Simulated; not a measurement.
# SnSe2 (layers cut from the bulk crystal): band gap by G0W0 on PBE

Aim: the quasiparticle gap of SnSe2 (layers cut from the bulk crystal), starting from PBE.

Calculated with an electronic-structure code; PBE, then G0W0 on it, plane waves, PAW.

## (1) Set-up

The cell holds 3 atoms: 2 Se and 1 Sn. Its edges and angles: a = 3.811 Å, b = 3.811 Å, c = 33.300 Å, α = 90.0°, β = 90.0°, γ = 120.0°. It derives from SnSe2. Vacuum lies along c.

The start is a generated structure, not a measured one. At the settings of the band run the largest force is still 0.08 eV/Å. The Coulomb interaction is cut off across the vacuum.

## (2) Relaxation

Gaps follow bond lengths, so the structure is brought to rest first.

This step: DFT, PBE-D3(BJ), plane waves, PAW; PAW set soft_1.

The input, input.yaml:

```yaml
crystal:
  lattice:
    - [3.811, 0.0, 0.0]
    - [-1.9055, 3.3004228138, 0.0]
    - [0.0, 0.0, 33.3]
  atoms:
    - { symbol: Se, position: [0.33333333, 0.66666667, 0.4541182028] }
    - { symbol: Sn, position: [0.0, 0.0, 0.5] }
    - { symbol: Se, position: [0.66666667, 0.33333333, 0.5458817972] }
  periodic: [true, true, false]
kpoints:
  mp_grid: { grid: [6, 6, 1] }
hamiltonian:
  xc: pbe
  dispersion: d3bj
  pseudopotentials: { kind: paw, paw: { folder: soft_1 } }
scf:
  occupations: { method: fermi_dirac, width: 0.02 }
relax:
  f_tol: 0.01
  max_steps: 100
  cell: {}
output:
  write_density: true
  write_potential: true
  elf: true
  volumetric_format: npy
```

Launch:

```bash
$ dft run input.yaml --threads 2 --pin off --max-ram 92160MiB --backend cuda --events-out ev --progress --plain --runs-dir out --devices 1 --max-vram 13GiB
```

Numbers of over 12 decimals in the logs are rounded to 6 here.

The log of the run:

```text
GPUs: using 1 of 1 available (devices: 1).
Engine: dft, x86_64-unknown-linux-gnu
Pseudopotentials: kind: paw
Pseudopotential: Se, paw, valence charge 16, recommended cutoff 420 eV (normal), soft_1/Se.paw
Pseudopotential: Sn, paw, valence charge 14, recommended cutoff 420 eV (normal), soft_1/Sn.paw
Functional definition: PBE
  parameter kappa = 0.804
  parameter beta = 0.066725
  exchange = pbe_x(kappa = kappa, mu = beta*pi^2/3)
  correlation = pbe_c(beta = beta)
device memory: the entry about to start is reckoned to put 2.4 GiB on a device that reports 60.7 GiB free (of which the cap on the GPU budget leaves the run 13.0 GiB)
GPU FFT provider: cuFFT
GPU libraries: cuBLAS 13.8.2, cuFFT 12.4.0, cuSOLVER 12.3.4
Crystal: 3 atoms, lattice volume = 418.844 Å³
Basis set: ecut = 420 eV, 8175 PW (Γ), exchange–correlation on 54×54×450 points (8 copies of the dense FFT grid, shifted against one another)
Bands: 28, of which v1, the nominal top of the filled ones, is band 23 counted from 1 (22 counted from 0)
Symmetry: 12 space group operations
Space group: P-3m1 (ITA 164), of the structure as read, at distance tolerance 7.5e-5 Å
k-points: 7 of 36
Non-local potential: Se, projectors of the file, l = 0: 2, l = 1: 2, l = 2: 3, l = 3: 1
Non-local potential: Sn, projectors of the file, l = 0: 2, l = 1: 2, l = 2: 2, l = 3: 1
PAW form: soft (Blöchl's): semilocal exchange-correlation on the pseudo side does not see the compensation charge
PAW one-centre angular grid: Se, 590 points (default); XC on 64 Gauss nodes
PAW one-centre angular grid: Sn, 590 points (default); XC on 64 Gauss nodes
Initial density: superposition of atomic densities (neutral atoms: chi_scale 0, normalization atom)
Initial wavefunctions: pseudopotential atomic-orbital guess
GPU buffer pool allocated for 164025 grid points (all kernels)
GPU transforms: local potential and band sums: pruned to the plane-wave sphere, on 25×25×225
Functional: x = pbe(κ = 0.804, μ = 0.219515), c = pbe(β = 0.066725)
iter 1 solved again at ethr=2.31e-3 eV; its pass at ethr=3.10e-3 eV (dr2=1.06e0 eV) is discarded
SCF iter   1: F=—  HF=-16964.457668 eV  |F-HF|=—  |Δ(HF+E_count)|=         —  Δρ=1.34e-2  dr2=1.07e0  ethr=2.31e-3  ⟨swp⟩=1.7  Hψ=1639  notcnv=0
preconditioner: auto → Resta (q_TF=auto, 1.888 Å⁻¹)  ε∞=1.3  [insulator: Δε(μ)=1.292 eV  Ē_g=15.816 eV  σ=0.020 eV  W_gap=1.00  n_scr=20 (ndim 8)  ℏωp=9.3 eV  f_vac=0.791  D(μ)=0.00/eV (n_scr^D=0)  ε∞_Penn≈1.3  vacuum switching on, ρ_ref=1.8e-2 e/Å³]
SCF iter   2: F=—  HF=-16964.177139 eV  |F-HF|=—  |Δ(HF+E_count)|=   2.81e-1  Δρ=5.74e-3  dr2=1.39e-1  ethr=2.31e-3  ⟨swp⟩=4.0  Hψ=386  notcnv=0
SCF iter   3: F=—  HF=-16964.162794 eV  |F-HF|=—  |Δ(HF+E_count)|=   1.43e-2  Δρ=2.91e-3  dr2=3.48e-2  ethr=3.03e-4  ⟨swp⟩=3.6  Hψ=378  notcnv=0  defer=6
SCF iter   4: F=—  HF=-16964.160077 eV  |F-HF|=—  |Δ(HF+E_count)|=   2.72e-3  Δρ=8.27e-4  dr2=2.73e-3  ethr=7.57e-5  ⟨swp⟩=3.1  Hψ=339  notcnv=0  defer=6
SCF iter   5: F=—  HF=-16964.160208 eV  |F-HF|=—  |Δ(HF+E_count)|=   1.32e-4  Δρ=1.48e-4  dr2=5.87e-5  ethr=5.93e-6  ⟨swp⟩=2.9  Hψ=320  notcnv=0  defer=6
SCF iter   6: F=—  HF=-16964.160352 eV  |F-HF|=—  |Δ(HF+E_count)|=   1.44e-4  Δρ=4.04e-5  dr2=6.08e-6  ethr=1.28e-7  ⟨swp⟩=3.6  Hψ=442  notcnv=0  defer=6
SCF iter   7: F=—  HF=-16964.160354 eV  |F-HF|=—  |Δ(HF+E_count)|=   2.01e-6  Δρ=1.19e-5  dr2=3.02e-7  ethr=1.32e-8  ⟨swp⟩=2.9  Hψ=310  notcnv=0  defer=6
SCF iter   8: F=-16964.160355 eV  HF=-16964.160355 eV  |F-HF|=2.80e-9  |Δ(HF+E_count)|=   3.82e-7  Δρ=1.25e-6  dr2=5.76e-9  ethr=2.17e-10  ⟨swp⟩=14.0  Hψ=1852  notcnv=0
SCF 1 converged in 8 iterations: F = -16964.160355 eV  dr2 = 5.76e-9
  greatest PAW one-centre occupation: 1.000 electrons in one spin orbital (limit 2), on the Se atom at site 2 (counted from 0), in its partial waves of l = 2
relax step   1: F+E_penalty+E_count = -16964.16035450 eV  Δ(F+E_penalty+E_count) = +0.000e0 eV  max|allowed force component| = 7.779e-1 eV/Å  Δτ_max = 0.0000 Å  P = +1.700 N/m  Ω = 418.844 Å³  fix = [c, alpha, beta]  reactions: c +0.000 N/m  (8 SCF iters, dr2 threshold 1.00e-7 eV, accepted)
[...]
relax step   2: F+E_penalty+E_count = -16964.08456248 eV  Δ(F+E_penalty+E_count) = +7.579e-2 eV  max|allowed force component| = 1.066e0 eV/Å  Δτ_max = 0.1972 Å  P = -1.014 N/m  Ω = 418.768 Å³  energy of the carried Pulay correction = +9.884e-7 eV  fix = [c, alpha, beta]  (7 SCF iters, dr2 threshold 3.00e-7 eV, rejected (line search))
[...]
relax step   3: F+E_penalty+E_count = -16964.21916141 eV  Δ(F+E_penalty+E_count) = -5.881e-2 eV  max|allowed force component| = 7.110e-2 eV/Å  Δτ_max = 0.0784 Å  P = -0.085 N/m  Ω = 422.316 Å³  energy of the carried Pulay correction = -4.486e-5 eV  fix = [c, alpha, beta]  reactions: c -0.000 N/m  (9 SCF iters, accepted)
[...]
relax step   4: F+E_penalty+E_count = -16964.21969259 eV  Δ(F+E_penalty+E_count) = -5.312e-4 eV  max|allowed force component| = 4.642e-3 eV/Å  Δτ_max = 0.0072 Å  P = +0.004 N/m  Ω = 422.457 Å³  energy of the carried Pulay correction = -4.668e-5 eV  fix = [c, alpha, beta]  reactions: c +0.000 N/m  (4 SCF iters, dr2 threshold 3.00e-7 eV, accepted)
[...]
relax step   5: F+E_penalty+E_count = -16964.21973842 eV  Δ(F+E_penalty+E_count) = -4.582e-5 eV  max|allowed force component| = 4.716e-3 eV/Å  Δτ_max = 0.0000 Å  P = +0.003 N/m  Ω = 422.457 Å³  fix = [c, alpha, beta]  reactions: c +0.000 N/m  stress off target by 2.88e-3 N/m on what of the cell is left free  SCF on the basis re-selected at this cell (its energy is not comparable with the rows above)  (7 SCF iters)
basis re-selected at this cell: Δ(F+E_penalty+E_count) = -4.582e-5 eV, ΔP = -0.001 N/m vs the last step (what re-selecting the basis moved, of the pressure what is left beyond the Pulay correction that the steps carried, after the strain that the cell walked since its last selection, with what the two solves' SCF thresholds leave and, on support functions, any second-order correction that the steps lacked; it is no m [...]
WARN: The input density's exchange-correlation potential varies sharply where the density is thin. Do not read a vacuum level from v_tot or v_xc, or from such a field of the output density. On a cell that repeats whose density bears no net charge and no dipole along the vacuum's axis use v_es (v_loc + v_h of the components); under efield.dipole_correction with no amplitude use v_es + v_field, which holds any external [...]
SCF converged after 7 iterations
Free energy (F): -16964.219738 eV
Harris-Foulkes:  -16964.219738 eV  (|F-HF|=1.55e-8)
Internal energy: -16964.219738 eV  (E = F + TS)
E sigma→0 (E₀):  -16964.219738 eV
Fermi energy:    -5.577425 eV
--- Per-component energies (eV) ---
  E_band       = -1498.754019
  E_kinetic    = 389.227571
  E_local      = -107420.160126  (includes V_loc(G=0)·N_el)
  E_nonlocal   = -563.659932
  E_hartree    = 53529.377901
  E_xc         = -295.038454
  E_vxc        = -259.755683  (∫ρ·V_xc dr)
  E_paw        = -8631.800990  (= ΣΔE_a)
  E_vpaw       = -703.161148  (= ΣTr[D̂ρ^β])
  E_aug_tail   = -0.000470  (compensation charges beyond the density's cutoff)
  E_ewald      = 46028.590934
  E_disp       = -0.756172  (pairwise vdW)
  E_smearing   = -0.000000  (= −TS)
  E_closure    = -0.000000  (closes the sum)
  Σ components = -16964.219738   (vs F -16964.219738, Δ=0.00e0)
--- Forces (eV/Å), atoms counted from 1 ---
  atom   1  Se     0.00000000     0.00000000     0.00471581
  atom   2  Sn     0.00000000    -0.00000000     0.00000000
  atom   3  Se    -0.00000000    -0.00000000    -0.00471581
  max |Σ_I F_I| component: 2.31e-18 eV/Å
--- 2D stress c σ (N/m, compression-positive) ---
        0.002878      -0.000000      -0.000000
       -0.000000       0.002878       0.000000
       -0.000000       0.000000       0.000000
  P = ½ c Tr σ = 0.0029 N/m
--- Band table (eV; the first three rows and the last of 7) ---
  k-point 0: bands = [... 19 lower, -6.4239, -6.4239, -6.0369, -6.0369, -4.3745, -2.8493, -1.3410, -1.3410, ... 1 higher]
  k-point 1: bands = [... 19 lower, -7.2246, -7.0816, -6.9383, -5.9760, -3.7280, -2.1061, -1.0299 (-1.0299°), -0.8039, ... 1 higher]
  k-point 2: bands = [... 19 lower, -8.2327, -7.8585, -6.7298, -6.1866, -4.6739, -1.7965, -0.5933, -0.2690, ... 1 higher]
  k-point 6: bands = [... 19 lower, -9.6008, -9.2342, -6.8425, -6.8425, -4.1756, -0.7509, -0.7509, 0.6147, ... 1 higher]
  ° read free of the cell's end (the report's vacuum.weakly_bound_levels)
--- Relaxed structure (4 steps of the walk, 3 accepted, 1 SCFs on fresh bases) ---
  F+E_penalty+E_count = -16964.21973842 eV   max|allowed force component| = 4.716e-3 eV/Å   (the final SCF, on the basis selected at the relaxed cell)
  cell:  # Å, volume = 422.4573 Å³
    - [3.827401, 0.0, 0]
    - [-1.913701, 3.314627, 0]
    - [0, 0, 33.3]
  atoms:
    - { symbol: Se, position: [0.333333, 0.666667, 0.451980] }
    - { symbol: Sn, position: [0, 0, 0.500000] }
    - { symbol: Se, position: [0.666667, 0.333333, 0.548020] }
```

Run time: 10 s. Hardware: 1 × NVIDIA H100 80GB HBM3 (shared by 6 runs) with 2 threads of AMD EPYC 7R13 (Zen 3), shared host; peak memory 1.1 GiB; 11 s of CPU time.

Step by step:

```
step  energy less that of the first step (eV)  largest force component (eV/Å)  volume (Å³)
   1                                   0.0000                          0.7779       418.84
   2                                   0.0758                          1.0656       418.77
   3                                  -0.0588                          0.0711       422.32
   4                                  -0.0593                          0.0046       422.46
  5*                                  -0.0594                          0.0047       422.46
```

Relaxation steps marked * repeat the geometry before them on a plane-wave basis chosen anew for their cell, so energy and pressure can jump there. Relaxation step 2 was tried and not accepted.

The run keeps the 12 symmetry operations that it works with, so distortions that break them were not tested.

```
cell as run  before  after  change
      a (Å)   3.811  3.827  +0.4 %
      b (Å)   3.811  3.827  +0.4 %
```

The atoms that moved most (Å, along periodic axes as changes of fractional coordinates times the final cell, across vacuum about the mean position):

```
atom     dx     dy      dz  length
 Se1  0.000  0.000  -0.071   0.071
 Se3  0.000  0.000   0.071   0.071
```

Final coordinates:

```xyz
3
Lattice="3.8274 0.0000 0.0000 -1.9137 3.3146 0.0000 0.0000 0.0000 33.3000" Properties=species:S:1:pos:R:3
Se    0.0000    2.2098   15.0509
Sn    0.0000    0.0000   16.6500
Se    1.9137    1.1049   18.2491
```

## (3) Bands along the symmetry lines

The cheap functional maps the bands first; the places of the edges decide which points the dearer methods must see.

This step: DFT, PBE, plane waves, PAW; PAW set soft_1.

The cell differs from the one that the last finished run ended in (c 33.300 → 29.600 Å).

The input, input.yaml:

```yaml
crystal:
  lattice:
    - [3.8274010816, 0.0, 0.0]
    - [-1.9137005408, 3.3146265671, 0.0]
    - [0.0, 0.0, 29.6]
  atoms:
    - { symbol: Se, position: [0.3333333333, 0.6666666667, 0.4459770115] }
    - { symbol: Sn, position: [0.0, 0.0, 0.5] }
    - { symbol: Se, position: [0.6666666667, 0.3333333333, 0.5540229885] }
  periodic: [true, true, false]
kpoints:
  mp_grid: { grid: [6, 6, 1] }
  band_path:
    path:
      - [0, 0, 0]
      - [0.5, 0, 0]
      - [0.3333333333333, 0.3333333333333, 0]
      - [0, 0, 0]
    npoints: 10
hamiltonian:
  xc: pbe
  pseudopotentials: { kind: paw, paw: { folder: soft_1 } }
scf:
  occupations: { method: fermi_dirac, width: 0.02 }
  n_extra_bands: 5
output:
  eigenvalues: true
  forces: true
  stress: true
  write_density: true
  write_potential: true
  elf: true
  volumetric_format: npy
```

The log of the run:

```text
[...]
GPUs: using 1 of 1 available (devices: 1).
[...]
GPU FFT provider: cuFFT
GPU libraries: cuBLAS 13.8.2, cuFFT 12.4.0, cuSOLVER 12.3.4
Crystal: 3 atoms, lattice volume = 375.518 Å³
Basis set: ecut = 420 eV, 7323 PW (Γ), exchange–correlation on 54×54×400 points (8 copies of the dense FFT grid, shifted against one another)
Bands: 28, of which v1, the nominal top of the filled ones, is band 23 counted from 1 (22 counted from 0)
Symmetry: 12 space group operations
[...]
k-points: 7 of 36
[...]
GPU buffer pool allocated for 145800 grid points (all kernels)
[...]
SCF iter   8: F=-16963.463564 eV  HF=-16963.463564 eV  |F-HF|=1.07e-8  |Δ(HF+E_count)|=   4.17e-7  Δρ=1.76e-6  dr2=2.19e-8  ethr=2.17e-10  ⟨swp⟩=22.7  Hψ=2057  notcnv=0
SCF 1 converged in 8 iterations: F = -16963.463564 eV  dr2 = 2.19e-8
[...]
NSCF: frozen V_eff on 31 k-points
SCF converged after 8 iterations
Free energy (F): -16963.463564 eV
[...]
Internal energy: -16963.463564 eV  (E = F + TS)
E sigma→0 (E₀):  -16963.463564 eV
Fermi energy:    -5.577239 eV
[...]
--- Forces (eV/Å), atoms counted from 1 ---
  atom   1  Se    -0.00000000     0.00000000    -0.07634492
  atom   2  Sn     0.00000000    -0.00000000     0.00000000
  atom   3  Se     0.00000000    -0.00000000     0.07634492
  max |Σ_I F_I| component: 4.63e-18 eV/Å
--- 2D stress c σ (N/m, compression-positive) ---
        1.014694       0.000000       0.000000
        0.000000       1.014694       0.000000
        0.000000       0.000000       0.000000
  P = ½ c Tr σ = 1.0147 N/m
--- Band table (eV; the first three rows and the last of 7) ---
  k-point 0: bands = [... 19 lower, -6.4237, -6.4237, -6.0367, -6.0367, -4.3743, -2.8491, -1.3408, -1.3408, ... 1 higher]
  k-point 1: bands = [... 19 lower, -7.2244, -7.0814, -6.9381, -5.9759, -3.7278, -2.1059, -1.0297 (-1.0297°), -0.8037, ... 1 higher]
  k-point 2: bands = [... 19 lower, -8.2325, -7.8583, -6.7297, -6.1864, -4.6738, -1.7964, -0.5932, -0.2688, ... 1 higher]
  k-point 6: bands = [... 19 lower, -9.6006, -9.2340, -6.8424, -6.8424, -4.1754, -0.7507, -0.7507, 0.6148, ... 1 higher]
  ° read free of the cell's end (the report's vacuum.weakly_bound_levels)
```

It took 5.6 s on 1 × NVIDIA H100 80GB HBM3 (shared by 6 runs) with 2 threads; peak memory 1 GiB.

In the SCF lines HF is the Harris–Foulkes energy and dr2 the Hartree energy of the density residual, in eV; the loop may stop once dr2 is under the threshold and the program's other checks hold. Hψ counts applications of the Hamiltonian.

Numbers from this step:

| Property | Result |
| --- | --- |
| filled bands | 23 |
| gap | 0.7715 eV |
| valence top at | k = (0.100, 0.000, 0.000) |
| conduction bottom at | M |
| least direct gap | 1.117 eV |
| cell height | 29.60 Å |
| thickness between outer atoms | 3.198 Å |
| ionisation potential (top face) | 5.964 eV |
| electron affinity (top face) | 5.193 eV |

The gap is indirect, with the least direct gap 0.35 eV higher.

The electronic bands at the labelled points (eV, zero at the top of the highest nominally filled band):

```
  point  band 20  band 21  band 22  band 23  band 24  band 25  band 26  band 27
      Γ    -0.46    -0.46    -0.07    -0.07     1.59     3.12     4.62     4.62
halfway    -1.90    -1.55    -0.87    -0.10     1.84     4.08     5.46     5.51
      M    -2.33    -2.19    -0.75    -0.34     0.77     4.08     5.34     5.62
halfway    -3.05    -2.56    -0.89    -0.72     1.53     5.06     5.22     5.71
      K    -3.64    -3.27    -0.88    -0.88     1.79     5.21     5.21     6.58
halfway    -2.79    -1.47    -0.94    -0.51     2.17     4.68     5.04     5.59
      Γ    -0.46    -0.46    -0.07    -0.07     1.59     3.12     4.62     4.62
```

ELF in the ca plane at fractional y = 0.000, with atoms of Sn within 0.2 Å of it. It is the smooth field of the valence electrons, not physical close to the nuclei.

Values, 6 rows by 16 columns, each cell a mean:
```
0.00 0.00 0.00 0.00 0.00 0.01 0.05 0.21 0.13 0.17 0.18 0.04 0.01 0.00 0.00 0.00
0.00 0.00 0.00 0.00 0.01 0.08 0.36 0.49 0.29 0.33 0.49 0.30 0.05 0.00 0.00 0.00
0.00 0.00 0.00 0.00 0.02 0.24 0.66 0.67 0.29 0.38 0.70 0.61 0.16 0.01 0.00 0.00
0.00 0.00 0.00 0.00 0.01 0.20 0.61 0.65 0.31 0.38 0.67 0.55 0.13 0.01 0.00 0.00
0.00 0.00 0.00 0.00 0.00 0.05 0.23 0.38 0.25 0.28 0.37 0.19 0.03 0.00 0.00 0.00
0.00 0.00 0.00 0.00 0.00 0.00 0.03 0.19 0.09 0.14 0.15 0.02 0.00 0.00 0.00 0.00
```
Columns run along c (16.0 Å, from fractional 0.20 to 0.74 of the cell), rows up along a (3.8 Å). Atoms in or near the plane, at fractional coordinates: Sn at (0.50, 0.00).

Valence density in the ca plane at fractional y = 0.000, with atoms of Sn within 0.2 Å of it. It is the smooth field of the valence electrons, not physical close to the nuclei.

Values in units of 1e0 e/Å³, 6 rows by 16 columns, each cell a mean:
```
0.0 0.0 0.0 0.0 0.0 0.0 0.0 0.2 4.1 2.7 0.1 0.0 0.0 0.0 0.0 0.0
0.0 0.0 0.0 0.0 0.0 0.0 0.1 0.2 0.4 0.4 0.2 0.1 0.0 0.0 0.0 0.0
0.0 0.0 0.0 0.0 0.0 0.0 0.1 0.3 0.2 0.2 0.3 0.1 0.0 0.0 0.0 0.0
0.0 0.0 0.0 0.0 0.0 0.0 0.1 0.3 0.2 0.2 0.3 0.1 0.0 0.0 0.0 0.0
0.0 0.0 0.0 0.0 0.0 0.0 0.1 0.2 0.9 0.7 0.1 0.0 0.0 0.0 0.0 0.0
0.0 0.0 0.0 0.0 0.0 0.0 0.0 0.2 5.7 3.8 0.1 0.0 0.0 0.0 0.0 0.0
```
Columns run along c (16.0 Å, from fractional 0.20 to 0.74 of the cell), rows up along a (3.8 Å). Atoms in or near the plane, at fractional coordinates: Sn at (0.50, 0.00).

(Part 1 of 2 ends here.)

[Paths, hosts, dates, memory and timing lines, banners, echoed tables and standing remarks are left out of the program output.]

[Logs are printed without paths, hosts, clocks, repeated set-up lines and the standing remarks that a program may print on its own settings, such as how far it seeks lower states.]

[Runs of the session that timed out or met a known fault of the program may be left out.]

[Cells called generated may have been cut or substituted from an entry of the Crystallography Open Database or the Materials Project.]

[Hosts, paths, dates, database ids (printed as entryN), source tags and the programs' standing remarks are cut or masked in the printed files.]
